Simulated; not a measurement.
# AlN (F-43m): N_i (4-fold void), q = −2

One charge state (−2) of a self-interstitial in AlN (F-43m), run in a cell of 54 host atoms with 1 N put in.

Method: plane-wave PAW DFT, r2SCAN and PBEsol; relaxation and single points of a defect supercell at fixed charge in a uniform background.

### Step 1. The structure

The cell holds 55 atoms: 27 Al and 28 N. Its edges and angles: a = 9.269 Å, b = 9.269 Å, c = 9.269 Å, α = 60.0°, β = 60.0°, γ = 60.0°. It derives from AlN (space group F-43m). Nearest the centre at fractional (0.250, 0.917, 0.250): N55 at 0.00 Å, Al21 at 1.89 Å, Al19 at 1.89 Å, Al3 at 1.89 Å, Al33 at 1.89 Å, N20 at 2.18 Å, N4 at 2.18 Å, N2 at 2.18 Å. The cell carries charge −2.

Coordinates:

```xyz
55
Lattice="0.0000 6.5542 6.5542 6.5542 0.0000 6.5542 6.5542 6.5542 0.0000" Properties=species:S:1:pos:R:3 pbc="T T T"
Al    0.0000    0.0000    0.0000
N     1.0924    1.0924    1.0924
Al    2.1847    2.1847    0.0000
N     3.2771    3.2771    1.0924
Al    4.3695    4.3695    0.0000
N     5.4618    5.4618    1.0924
Al    2.1847    0.0000    2.1847
N     3.2771    1.0924    3.2771
Al    4.3695    2.1847    2.1847
N     5.4618    3.2771    3.2771
Al    6.5542    4.3695    2.1847
N     7.6466    5.4618    3.2771
Al    4.3695    0.0000    4.3695
N     5.4618    1.0924    5.4618
Al    6.5542    2.1847    4.3695
N     7.6466    3.2771    5.4618
Al    8.7389    4.3695    4.3695
N     9.8313    5.4618    5.4618
Al    0.0000    2.1847    2.1847
N     1.0924    3.2771    3.2771
Al    2.1847    4.3695    2.1847
N     3.2771    5.4618    3.2771
Al    4.3695    6.5542    2.1847
N     5.4618    7.6466    3.2771
Al    2.1847    2.1847    4.3695
N     3.2771    3.2771    5.4618
Al    4.3695    4.3695    4.3695
N     5.4618    5.4618    5.4618
Al    6.5542    6.5542    4.3695
N     7.6466    7.6466    5.4618
Al    4.3695    2.1847    6.5542
N     5.4618    3.2771    7.6466
Al    6.5542    4.3695    6.5542
N     7.6466    5.4618    7.6466
Al    8.7389    6.5542    6.5542
N     9.8313    7.6466    7.6466
Al    0.0000    4.3695    4.3695
N     1.0924    5.4618    5.4618
Al    2.1847    6.5542    4.3695
N     3.2771    7.6466    5.4618
Al    4.3695    8.7389    4.3695
N     5.4618    9.8313    5.4618
Al    2.1847    4.3695    6.5542
N     3.2771    5.4618    7.6466
Al    4.3695    6.5542    6.5542
N     5.4618    7.6466    7.6466
Al    6.5542    8.7389    6.5542
N     7.6466    9.8313    7.6466
Al    4.3695    4.3695    8.7389
N     5.4618    5.4618    9.8313
Al    6.5542    6.5542    8.7389
N     7.6466    7.6466    9.8313
Al    8.7389    8.7389    8.7389
N     9.8313    9.8313    9.8313
N     7.6466    3.2771    7.6466
```

Screening for the image-charge correction: ε∞ = 4.64, ε0 = 8.51, computed on the host (DFPT, PBEsol, on the r2SCAN cell), and a cell off the functional's own equilibrium shifts the ionic part.

The cell's shortest repeat is 9.3 Å.

The run is spin-polarised, with the moment locked to 1 μB.

### Step 2. Geometry, r2SCAN

Random displacements of about 0.05 Å break the site symmetry at the start, so that the relaxation can reach a distorted minimum if there is one. Forces are taken at one point at (¼, ¼, ¼). The cell holds 2 electrons more than the neutral one, with a uniform background that keeps it neutral on the whole. The electron count is odd, so at least one spin is unpaired; this run locks the moment at 1 μB.

The input, qm2_M1.relax/input.yaml:

```yaml
crystal:
  lattice:
    - [0.0, 2.18472995, 2.18472995]
    - [2.18472995, 0.0, 2.18472995]
    - [2.18472995, 2.18472995, 0.0]
  atoms:
    - { symbol: Al, position: [0.0, 0.0, 0.0] }
    - { symbol: "N", position: [0.25, 0.25, 0.25] }
  supercell: [3, 3, 3]
  defects: [{ interstitial: { symbol: "N", position: [0.25, 0.916667, 0.25] } }]
total_charge: -2
basis:
  ecutwfc: 500
  xc_grid: 2
hamiltonian:
  xc: r2scan
  pseudopotentials: { kind: paw, paw: { folder: soft_1 } }
kpoints:
  mp_grid: { grid: [1, 1, 1], shift: [0.25, 0.25, 0.25] }
magnetization:
  spin_polarized: true
  initial_magnetization: 1
  spin_locking: { lock_magnetization: hard }
scf:
  occupations: { method: fixed }
  max_iter: 100
output:
  forces: true
  charged_corrections: { epsilon: 4.64, static_epsilon: 8.51 }
relax:
  f_tol: 0.02
  max_steps: 80
  random_displacement: { amplitude: 0.05, seed: 5403 }
checkpoint:
  write: "../qm2_M1.relax.run"
  compress: false
  write_wavefunctions: true
  write_every: 100000
```

On the command line:

```
$ dft run input.yaml --threads 4 --pin off --max-ram 7536MiB --backend cpu --events-out ev --progress --plain --runs-dir out
```

Numbers of over 12 decimals in the logs are rounded to 6 here.

Output:

```text
[... repeated set-up lines and file paths are left out, and long positions are rounded to six places ...]
Warning: This run holds its total moment fixed (magnetization.spin_locking.lock_magnetization: hard) and mixes its density by anderson or broyden (scf.mixing.algorithm, typed or taken by auto). [...]
Engine: dft, x86_64-unknown-linux-gnu
Pseudopotentials: kind: paw
Pseudopotential: Al, paw, valence charge 3, recommended cutoff 500 eV (meta_gga), soft_1/Al.paw
Pseudopotential: N, paw, valence charge 5, recommended cutoff 500 eV (meta_gga), soft_1/N.paw
Functional definition: r2SCAN
  parameter k0 = 0.174
  parameter k1 = 0.065
  parameter a1 = 4.9479
  exchange = r2scan_x(k0 = k0, k1 = k1, a1 = a1)
  correlation = r2scan_c
Crystal: 55 atoms, lattice volume = 563.102 Å³
Basis set: ecut = 500 eV, 14331 PW (Γ), exchange–correlation on 144×144×144 points (8 copies of the dense FFT grid, shifted against one another)
Bands: 167, of which v1, the nominal top of the filled ones, is band 112 counted from 1 (111 counted from 0)
Symmetry: 1 space group operations
k-points: 1
Non-local potential: Al, projectors of the file, l = 0: 2, l = 1: 2, l = 2: 1
Non-local potential: N, projectors of the file, l = 0: 2, l = 1: 2, l = 2: 1
PAW form: soft (Blöchl's): semilocal exchange-correlation on the pseudo side does not see the compensation charge
PAW frozen core: Al, regenerated for the run's functional (the file was generated under x = pbe(κ = 0.804, μ = 0.219515), c = pbe(β = 0.066725))
PAW frozen core: N, regenerated for the run's functional (the file was generated under x = pbe(κ = 0.804, μ = 0.219515), c = pbe(β = 0.066725))
PAW one-centre angular grid: Al, 302 points (default); XC on 160 Gauss nodes
PAW one-centre angular grid: N, 302 points (default); XC on 160 Gauss nodes
Initial density: superposition of atomic densities (chi_scale 0.1, normalization cell, long waves kept (reshape's long-wave potential 0.16 eV rms))
Starting moments: Σ|m| = 1 μB on 55 of 55 sites
Initial wavefunctions: pseudopotential atomic-orbital guess
Functional: x = r2scan, c = r2scan; τ floored in thin density (d = 2e-4 eV/Å³)
SCF iter   1: F=—  HF=-25444.105921 eV  |F-HF|=—  |Δ(HF+E_count)|=         —  Δρ=6.61e-2 (↑6.61e-2 ↓6.47e-2)  dr2=1.20e2  dr2_τ=3.71e0  dr2_m=3.84e-1  M=1.000 μB ∫|m|=1.012 μB  β_m=1.20  ethr=3.10e-3  ⟨swp⟩=5.0  Hψ=1092  notcnv=0  defer=102
preconditioner: auto → Resta (q_TF=auto, 2.338 Å⁻¹)  ε∞=3.4  [insulator: Δε(μ)=0.091 eV  Ē_g=15.196 eV  n_scr=112 (ndim 8)  ℏωp=23.4 eV  f_vac=0.000  ε∞_Penn≈3.4]
spin=Collinear: Resta preconditioning applied to the charge; magnetization (m = ρ↑ − ρ↓) channel mixes plain (no charge-response kernel on spin).
SCF iter   2: F=—  HF=-25422.601115 eV  |F-HF|=—  |Δ(HF+E_count)|=    2.15e1  Δρ=3.46e-2 (↑3.43e-2 ↓3.46e-2)  dr2=3.29e1  dr2_τ=2.63e-1  dr2_m=7.69e-3  M=1.000 μB ∫|m|=1.126 μB  β_m=1.20  ethr=3.10e-3  ⟨swp⟩=3.0  Hψ=587  notcnv=0  defer=106  κ⁻¹=1.0e0(r=1)
SCF iter   3: F=—  HF=-25419.490772 eV  |F-HF|=—  |Δ(HF+E_count)|=    3.11e0  Δρ=1.78e-2 (↑1.78e-2 ↓1.77e-2)  dr2=4.53e0  dr2_τ=4.70e-2  dr2_m=5.47e-3  M=1.000 μB ∫|m|=1.188 μB  β_m=1.20  ethr=3.10e-3  ⟨swp⟩=3.0  Hψ=583  notcnv=0  defer=104  κ⁻¹=6.3e-2(r=2)
SCF iter   4: F=—  HF=-25419.912932 eV  |F-HF|=—  |Δ(HF+E_count)|=   4.22e-1  Δρ=1.19e-2 (↑1.18e-2 ↓1.19e-2)  dr2=1.72e0  dr2_τ=2.66e-2  dr2_m=7.42e-4  M=1.000 μB ∫|m|=1.194 μB  β_m=1.20  ethr=2.03e-3  ⟨swp⟩=2.5  Hψ=325  notcnv=0  defer=106  κ⁻¹=1.8e-2(r=3)
SCF iter   5: F=—  HF=-25420.048295 eV  |F-HF|=—  |Δ(HF+E_count)|=   1.35e-1  Δρ=5.51e-3 (↑5.51e-3 ↓5.46e-3)  dr2=3.44e-1  dr2_τ=6.32e-3  dr2_m=3.24e-4  M=1.000 μB ∫|m|=1.196 μB  β_m=1.20  ethr=7.72e-4  ⟨swp⟩=2.0  Hψ=355  notcnv=0  defer=106  κ⁻¹=3.7e-3(r=4)
SCF iter   6: F=—  HF=-25420.091675 eV  |F-HF|=—  |Δ(HF+E_count)|=   4.34e-2  Δρ=1.07e-3 (↑9.54e-4 ↓1.07e-3)  dr2=1.28e-2  dr2_τ=2.11e-4  dr2_m=9.82e-5  M=1.000 μB ∫|m|=1.199 μB  β_m=1.20  ethr=1.54e-4  ⟨swp⟩=3.0  Hψ=406  notcnv=0  defer=106  κ⁻¹=2.2e-4(r=5)
SCF iter   7: F=—  HF=-25420.095257 eV  |F-HF|=—  |Δ(HF+E_count)|=   3.58e-3  Δρ=8.16e-4 (↑7.06e-4 ↓8.16e-4)  dr2=6.20e-3  dr2_τ=8.86e-5  dr2_m=5.81e-5  M=1.000 μB ∫|m|=1.199 μB  β_m=1.20  ethr=5.73e-6  ⟨swp⟩=2.0  Hψ=405  notcnv=0  defer=107  κ⁻¹=1.7e-5(r=6)
SCF iter   8: F=—  HF=-25420.097424 eV  |F-HF|=—  |Δ(HF+E_count)|=   2.17e-3  Δρ=3.60e-4 (↑2.42e-4 ↓3.60e-4)  dr2=1.12e-3  dr2_τ=6.12e-6  dr2_m=2.84e-5  M=1.000 μB ∫|m|=1.200 μB  β_m=1.20  ethr=2.78e-6  ⟨swp⟩=2.0  Hψ=561  notcnv=0  defer=107  κ⁻¹=1.6e-6(r=7)
SCF iter   9: F=—  HF=-25420.097811 eV  |F-HF|=—  |Δ(HF+E_count)|=   3.87e-4  Δρ=2.73e-4 (↑1.73e-4 ↓2.73e-4)  dr2=5.94e-4  dr2_τ=2.67e-6  dr2_m=1.74e-5  M=1.000 μB ∫|m|=1.199 μB  β_m=1.20  ethr=5.03e-7  ⟨swp⟩=2.5  Hψ=458  notcnv=0  defer=107  κ⁻¹=9.0e-7(r=8)
SCF iter  10: F=—  HF=-25420.097961 eV  |F-HF|=—  |Δ(HF+E_count)|=   1.50e-4  Δρ=1.94e-4 (↑1.25e-4 ↓1.94e-4)  dr2=2.96e-4  dr2_τ=1.59e-6  dr2_m=8.73e-6  M=1.000 μB ∫|m|=1.199 μB  β_m=1.20  ethr=2.66e-7  ⟨swp⟩=2.5  Hψ=457  notcnv=0  defer=107  κ⁻¹=1.2e-6(r=8)
SCF iter  11: F=—  HF=-25420.098096 eV  |F-HF|=—  |Δ(HF+E_count)|=   1.35e-4  Δρ=9.39e-5 (↑6.66e-5 ↓9.39e-5)  dr2=8.98e-5  dr2_τ=3.98e-7  dr2_m=1.73e-6  M=1.000 μB ∫|m|=1.199 μB  β_m=1.20  ethr=1.33e-7  ⟨swp⟩=3.0  Hψ=460  notcnv=0  defer=107  κ⁻¹=4.1e-6(r=8)
SCF iter  12: F=—  HF=-25420.098132 eV  |F-HF|=—  |Δ(HF+E_count)|=   3.60e-5  Δρ=5.16e-5 (↑4.06e-5 ↓5.16e-5)  dr2=3.12e-5  dr2_τ=2.23e-7  dr2_m=3.93e-7  M=1.000 μB ∫|m|=1.200 μB  β_m=1.20  ethr=4.03e-8  ⟨swp⟩=3.0  Hψ=460  notcnv=0  defer=107  κ⁻¹=8.4e-6(r=8)
SCF iter  13: F=-25420.098139 eV  HF=-25420.098139 eV  |F-HF|=7.98e-9  |Δ(HF+E_count)|=   7.61e-6  Δρ=1.86e-5 (↑1.66e-5 ↓1.86e-5)  dr2=3.31e-6  dr2_τ=7.07e-8  dr2_m=7.02e-8  M=1.000 μB ∫|m|=1.200 μB  ethr=4.48e-9  ⟨swp⟩=2.0  Hψ=960  notcnv=0
SCF 1 converged in 13 iterations: F = -25420.098139 eV  dr2 = 3.31e-6
  greatest PAW one-centre occupation: 0.861 electrons in one spin orbital (limit 2), on the N atom at site 54 (counted from 0), in its partial waves of l = 0
relax step   1: F+E_penalty+E_count = -25420.09813920 eV  Δ(F+E_penalty+E_count) = +0.000e0 eV  max|allowed force component| = 5.604e0 eV/Å  Δτ_max = 0.0000 Å  (13 SCF iters, dr2 threshold 1.00e-5 eV, accepted)
[... the SCF cycles and remarks between the steps are left out from here to the last step ...]
relax step   2: F+E_penalty+E_count = -25423.83553548 eV  Δ(F+E_penalty+E_count) = -3.737e0 eV  max|allowed force component| = 3.408e0 eV/Å  Δτ_max = 0.1423 Å  (8 SCF iters, dr2 threshold 1.00e-4 eV, accepted)
[...]
relax step   6: F+E_penalty+E_count = -25425.26147228 eV  Δ(F+E_penalty+E_count) = -5.757e-4 eV  max|allowed force component| = 7.637e-2 eV/Å  Δτ_max = 0.0154 Å  (8 SCF iters, dr2 threshold 4.77e-7 eV, accepted)
relax step   7: F+E_penalty+E_count = -25425.03922317 eV  Δ(F+E_penalty+E_count) = +2.222e-1 eV  max|allowed force component| = 7.073e-1 eV/Å  Δτ_max = 0.0715 Å  (9 SCF iters, dr2 threshold 8.02e-7 eV, rejected (line search))
relax step   8: F+E_penalty+E_count = -25425.26362087 eV  Δ(F+E_penalty+E_count) = -2.149e-3 eV  max|allowed force component| = 3.009e-2 eV/Å  Δτ_max = 0.0063 Å  (10 SCF iters, accepted)
SCF iter   1: F=—  HF=-25425.263929 eV  |F-HF|=—  |Δ(HF+E_count)|=         —  Δρ=6.30e-5 (↑5.73e-5 ↓6.30e-5)  dr2=7.20e-5  dr2_τ=4.31e-5  dr2_m=3.53e-6  M=1.000 μB ∫|m|=1.157 μB  β_m=1.20  ethr=1.72e-7  ⟨swp⟩=4.0  Hψ=663  notcnv=0  defer=107
SCF iter   2: F=—  HF=-25425.263697 eV  |F-HF|=—  |Δ(HF+E_count)|=   2.32e-4  Δρ=3.86e-5 (↑3.74e-5 ↓3.86e-5)  dr2=3.37e-5  dr2_τ=1.31e-7  dr2_m=4.94e-8  M=1.000 μB ∫|m|=1.157 μB  β_m=1.20  ethr=3.23e-8  ⟨swp⟩=2.0  Hψ=570  notcnv=0  defer=102  κ⁻¹=1.0e0(r=1)
SCF iter   3: F=—  HF=-25425.263691 eV  |F-HF|=—  |Δ(HF+E_count)|=   5.85e-6  Δρ=2.03e-5 (↑2.03e-5 ↓2.02e-5)  dr2=9.11e-6  dr2_τ=4.40e-8  dr2_m=1.03e-8  M=1.000 μB ∫|m|=1.157 μB  β_m=1.20  ethr=1.51e-8  ⟨swp⟩=3.0  Hψ=413  notcnv=0  defer=102  κ⁻¹=1.4e-1(r=2)
SCF iter   4: F=—  HF=-25425.263690 eV  |F-HF|=—  |Δ(HF+E_count)|=   1.34e-6  Δρ=7.77e-6 (↑7.77e-6 ↓7.26e-6)  dr2=1.22e-6  dr2_τ=9.48e-9  dr2_m=5.32e-9  M=1.000 μB ∫|m|=1.157 μB  β_m=1.20  ethr=4.09e-9  ⟨swp⟩=2.0  Hψ=399  notcnv=0  defer=102  κ⁻¹=7.7e-3(r=3)
SCF iter   5: F=—  HF=-25425.263690 eV  |F-HF|=—  |Δ(HF+E_count)|=   8.89e-9  Δρ=3.24e-6 (↑3.18e-6 ↓3.24e-6)  dr2=2.06e-7  dr2_τ=1.46e-9  dr2_m=2.72e-9  M=1.000 μB ∫|m|=1.157 μB  β_m=1.20  ethr=5.46e-10  ⟨swp⟩=2.0  Hψ=401  notcnv=0  defer=102  κ⁻¹=1.4e-3(r=4)
SCF iter   6: F=-25425.263690 eV  HF=-25425.263690 eV  |F-HF|=1.95e-9  |Δ(HF+E_count)|=   2.29e-8  Δρ=1.86e-6 (↑1.85e-6 ↓1.86e-6)  dr2=6.64e-8  dr2_τ=5.07e-10  dr2_m=5.91e-10  M=1.000 μB ∫|m|=1.157 μB  ethr=4.48e-11  ⟨swp⟩=3.0  Hψ=759  notcnv=0
SCF 9 converged in 6 iterations: F = -25425.263690 eV  dr2 = 6.64e-8
relax step   9: F+E_penalty+E_count = -25425.26368961 eV  Δ(F+E_penalty+E_count) = -6.875e-5 eV  max|allowed force component| = 9.955e-3 eV/Å  Δτ_max = 0.0011 Å  (6 SCF iters, accepted)
NSCF: frozen V_eff on 1 k-points
the band table was solved once a step of the walk had ended and its energy, with any forces and stress, was formed, with the checks that follow a solve (1965 applications of the Hamiltonian). They found nothing against the state; [...]
iter 1 solved again at ethr=2.98e-11 eV; its pass at ethr=3.10e-3 eV (dr2=6.64e-8 eV) is discarded
SCF iter   1: F=—  HF=-25425.263690 eV  |F-HF|=—  |Δ(HF+E_count)|=         —  Δρ=1.86e-6 (↑1.85e-6 ↓1.86e-6)  dr2=6.64e-8  dr2_τ=5.07e-10  dr2_m=5.92e-10  M=1.000 μB ∫|m|=1.157 μB  β_m=1.20  ethr=2.98e-11  ⟨swp⟩=1.0  Hψ=934  notcnv=0
SCF iter   2: F=-25425.263690 eV  HF=-25425.263690 eV  |F-HF|=8.04e-10  |Δ(HF+E_count)|=   5.05e-9  Δρ=1.34e-6 (↑1.34e-6 ↓1.32e-6)  dr2=3.61e-8  dr2_τ=2.21e-10  dr2_m=2.40e-11  M=1.000 μB ∫|m|=1.157 μB  ethr=2.98e-11  ⟨swp⟩=2.0  Hψ=565  notcnv=0
SCF 10 converged in 2 iterations: F = -25425.263690 eV  dr2 = 3.61e-8
NSCF: frozen V_eff on 1 k-points
the band table was solved once a step of the walk had ended and its energy, with any forces and stress, was formed, with the checks that follow a solve (1283 applications of the Hamiltonian). They found nothing against the state; [...]
SCF converged after 2 iterations
Stability not checked: this state was not tested for a lower state beside it, because the mixer in use, unlike msr1, does not test its closes by its own steps (another_mixer; see scf.mixing.algorithm and scf.lower_state_search)
Magnetization: 1.0000 μB (112.0000 up, 111.0000 down)
Absolute magnetization: 1.1602 μB (∫|ρ↑−ρ↓|, with the PAW one-centre terms)
Spin contamination: 0.0057 ħ² per cell (⟨S²⟩ above its minimum at these occupations)
Per-site moments (μB) at R_I (Å): [(6.712250656454164e-5, 0.742486), (-0.00133849, 0.739801), (0.00234379, 0.744747), [... 52 left out ...]
Free energy (F): -25425.263690 eV
Harris-Foulkes:  -25425.263690 eV  (|F-HF|=8.04e-10)
Internal energy: -25425.263690 eV  (E = F + TS)
E sigma→0 (E₀):  -25425.263690 eV
Fermi energy:    8.661839 (↑ 8.609278, ↓ 8.661839) eV
--- Per-component energies (eV) ---
  E_band       = 367.357442
  E_kinetic    = 4449.706747
  E_local      = -5916.889378  (includes V_loc(G=0)·N_el)
  E_nonlocal   = 1219.894450
  E_hartree    = 2215.776480
  E_xc         = -2684.117802
  E_vxc        = -3301.079544  (∫ρ·V_xc dr)
  E_paw        = -16470.281294  (= ΣΔE_a)
  E_vpaw       = -691.985982  (= ΣTr[D̂ρ^β])
  E_aug_tail   = -0.000059  (compensation charges beyond the density's cutoff)
  E_vtau       = 176.158257  (kinetic-family band-sum trace: ∫τ·v_τ [+ j·A + Jᵃ·Aᵃ] dr)
  E_ewald      = -8236.902101
  E_core_change = -2.450733  (= ΣΔE_core)
  E_smearing   = -0.000000  (= −TS)
  E_closure    = 0.000000  (closes the sum)
  E_deformation_potential = -34.785136  (in the stress; not in F)
  Σ components = -25425.263690   (vs F -25425.263690, Δ=0.00e0)
--- Forces (eV/Å), atoms counted from 1 ---
  atom   1  Al     0.00028211    -0.00317121    -0.00066911
  atom   2  N      0.00270655     0.00137296     0.00013071
  atom   3  Al     0.00430254     0.00400982     0.00275967
  atom   4  N     -0.01003663     0.00145978     0.00071598
  [... 14 atoms left out ...]
  atom  19  Al     0.00309419    -0.00317323     0.00251131
  atom  20  N     -0.00010287     0.00046509    -0.00244075
  atom  21  Al     0.00525232    -0.00212428    -0.00454665
  [... 10 atoms left out ...]
  atom  32  N     -0.00820912     0.00089842    -0.00041595
  atom  33  Al     0.00257179     0.00495108    -0.00159843
  atom  34  N      0.00307355    -0.00387113    -0.00078849
  [... 20 atoms left out ...]
  atom  55  N      0.00705574     0.00427942    -0.00086153
  max |Σ_I F_I| component: 7.91e-3 eV/Å
--- Charged-cell corrections in eV (Makov–Payne, q = -2.000 e, ε = 8.510) ---
  F (periodic)     = -25425.263690  (uncorrected; the corrections below are reported, never added to it)
  E_corr1          = +1.183667  (monopole, q²α_M/2εL)
  F Makov-Payne    = -25424.080023  (F + E_corr1; no measured alignment; for a localised charge, not one spread in a band: unchecked)
  no potential alignment in this run, which stands beside a crystal: run the host's input off dft write-host-input, and read the two finished runs by dft place-levels (neither reads a slab, a wire or a sheet, whose cell leaves a vacuum)
--- Band table (eV) ---
  k-point 0 ↑: bands = ["-9.0094", "-8.3156", "-7.9891", "-7.7552", [... 159 left out ...] "18.6998", "18.9028", "18.9234", "19.1832"]
  k-point 0 ↓: bands = ["-8.9307", "-8.1764", "-7.8075", "-7.7361", [... 159 left out ...] "18.7098", "18.9083", "18.9278", "19.2008"]
--- Relaxed structure (9 steps of the walk, 8 accepted, 0 SCFs on fresh bases) ---
  F+E_penalty+E_count = -25425.26368961 eV   max|allowed force component| = 9.955e-3 eV/Å
  atoms:
    - { symbol: Al, position: [-0.004868, 0.003349, -0.004195] }
    - { symbol: N, position: [0.065404, 0.102510, 0.063233] }
    - { symbol: Al, position: [0.011553, 0.007908, 0.321963] }
    - { symbol: N, position: [0.064918, 0.102330, 0.433477] }
    [... 14 atoms left out ...]
    - { symbol: Al, position: [0.323870, -0.009635, 0.010251] }
    - { symbol: N, position: [0.422980, 0.089498, 0.075306] }
    - { symbol: Al, position: [0.323908, -0.009617, 0.338742] }
    [... 10 atoms left out ...]
    - { symbol: N, position: [0.435953, 0.731964, 0.063288] }
    - { symbol: Al, position: [0.341370, 0.678124, 0.321952] }
    - { symbol: N, position: [0.435795, 0.731466, 0.433424] }
    [... 20 atoms left out ...]
    - { symbol: N, position: [0.249762, 0.916341, 0.249118] }
```

Elapsed: 2.3 min, on 4 threads of Intel Xeon Platinum 8259CL at 2.50GHz (Skylake/Cascade Lake), shared host; peak memory 1.9 GiB; 8.7 min of CPU time.

Relaxation path:

| step | energy less that of the first step (eV) | largest force component (eV/Å) |
| --- | --- | --- |
| 1 | 0.0000 | 5.6038 |
| 2 | -3.7374 | 3.4076 |
| 3 | -4.8148 | 2.1446 |
| 4 | -5.1486 | 0.2356 |
| 5 | -5.1628 | 0.0874 |
| 6 | -5.1633 | 0.0764 |
| 7 | -4.9411 | 0.7073 |
| 8 | -5.1655 | 0.0301 |
| 9 | -5.1656 | 0.0100 |

Relaxation step 7 was tried and not accepted.

The atoms that moved most (Å, from the sites as typed, ahead of the random displacement, the mean shift of all atoms taken out):

| atom | dx | dy | dz | length |
| --- | --- | --- | --- | --- |
| N4 | 0.244 | -0.002 | 0.000 | 0.244 |
| N34 | -0.002 | 0.244 | 0.000 | 0.244 |
| N2 | 0.004 | -0.241 | 0.004 | 0.241 |
| N32 | -0.240 | 0.004 | 0.004 | 0.240 |
| Al21 | -0.018 | -0.018 | -0.129 | 0.131 |
| Al19 | 0.014 | 0.014 | -0.129 | 0.131 |
| Al33 | 0.010 | -0.013 | 0.124 | 0.125 |
| Al3 | -0.013 | 0.010 | 0.124 | 0.125 |

The largest force component ends at 0.0100 eV/Å, within the tolerance of 0.02 eV/Å. The energy fell by 5.17 eV, counted from the randomly displaced start.

Neighbours of N55 at the end:

| atom | distance (Å) |
| --- | --- |
| Al21 | 1.802 |
| Al3 | 1.805 |
| Al33 | 1.806 |
| Al19 | 1.810 |
| N16 | 2.255 |
| N20 | 2.270 |
| N32 | 2.426 |
| N2 | 2.427 |
| N34 | 2.427 |
| N4 | 2.427 |

(Part 1 of 2 ends here.)

[Logs are printed without paths, hosts, clocks, repeated set-up lines and the standing remarks that a program may print on its own settings, such as how far it seeks lower states.]

[Hosts, paths, dates, database ids (printed as entryN), source tags and the programs' standing remarks are cut or masked in the printed files.]

[A defect's name tells the site on which it was built; relaxed atoms can leave that site.]

[For some hosts the program warned that the k-mesh of the response run may be too coarse for force constants and the static dielectric constant; such warnings are not shown here.]
